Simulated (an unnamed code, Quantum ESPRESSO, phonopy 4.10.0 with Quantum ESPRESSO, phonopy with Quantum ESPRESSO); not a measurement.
Records of electronic-structure calculations.

```cif
data_tbsi2
_symmetry_space_group_name_H-M 'P6/mmm'
_symmetry_Int_Tables_number 191
_cell_length_a 3.8470
_cell_length_b 3.8470
_cell_length_c 4.1460
_cell_angle_alpha 90.000
_cell_angle_beta 90.000
_cell_angle_gamma 120.000
_cell_volume 53.14
loop_
_atom_site_label
_atom_site_type_symbol
_atom_site_symmetry_multiplicity
_atom_site_Wyckoff_symbol
_atom_site_fract_x
_atom_site_fract_y
_atom_site_fract_z
_atom_site_occupancy
Tb1 Tb 1 a 0.00000 0.00000 0.00000 1
Si1 Si 2 d 0.33333 0.66667 0.50000 1
_calc_subject 'TbSi2 (P6/mmm): what a setting does to phonons from forces'
_calc_method 'DFT PBEsol, scalar-relativistic, plane waves, PseudoDojo norm-conserving, 4f in core pseudopotentials (and 1 further level or step)'
_calc_program 'unnamed code, Quantum ESPRESSO 7.5 and phonopy 4.10.0 with Quantum ESPRESSO 7.5'
_calc_settings_of_one_run 'X PBEsol, P PseudoDojo norm-conserving, 4f in core, cutoff 42 Ry, smearing width 0.00735 Ry, 4×4×3 k-mesh, 1×1×1 supercell, displacement 0.02 Å, n displaced cells 2'
_calc_notes 'The files freeze the 4f shell of Tb into the core, so its moment is left out. Every level has imaginary modes at the zone centre, so this structure is a saddle point. These are harmonic frequencies in the cell as listed, which was not relaxed: anharmonic shifts and linewidths are left out, and soft modes can hang on that cell. Spin-orbit coupling is left out, which can matter for the heavy elements here. In a metal the frequencies hang on the k mesh and the smearing, most of all near Kohn anomalies. The runs are without spin polarisation, although the cell has an odd electron count or an open d or f shell, so a magnetic state was not tested. The 4f electrons are frozen in the core as for a trivalent ion, in files made for PBE, so their moments and any magnetic order are left out.'
_calc_highest_and_lowest_optical_mode_quantum_espresso_pbesol_pseudodojo_42_k_4x4x3 '582 and -53 cm⁻¹'
_calc_highest_and_lowest_optical_mode_quantum_espresso_pbesol_pseudodojo_42_k_6x6x5 '561 and -71 cm⁻¹'
_calc_highest_and_lowest_optical_mode_quantum_espresso_pbesol_pseudodojo_42_k_9x9x8 '566 and -95 cm⁻¹'
_calc_highest_and_lowest_optical_mode_quantum_espresso_pbesol_pseudodojo_42_k_12x12x10 '558 and -91 cm⁻¹'
_calc_highest_optical_zone_centre_mode_no_lo_to_term_first_level '582.5 cm⁻¹'
```

Measured cost (PBEsol, TbSi2, 3 atoms), on 2 threads of Arm Neoverse V1, shared host:

| program | run | k-mesh | cutoff | supercell | wall time |
| --- | --- | --- | --- | --- | --- |
| unnamed code | SCF | 6×6×4 | 680.3 eV | – | 0.99 s |

[Host names and launcher messages were left out of these logs when they were recorded.]

[Logs are printed without paths, hosts, clocks, repeated set-up lines and the standing remarks that a program may print on its own settings, such as how far it seeks lower states.]

[Hosts, paths, dates, database ids (printed as entryN), source tags and the programs' standing remarks are cut or masked in the printed files.]
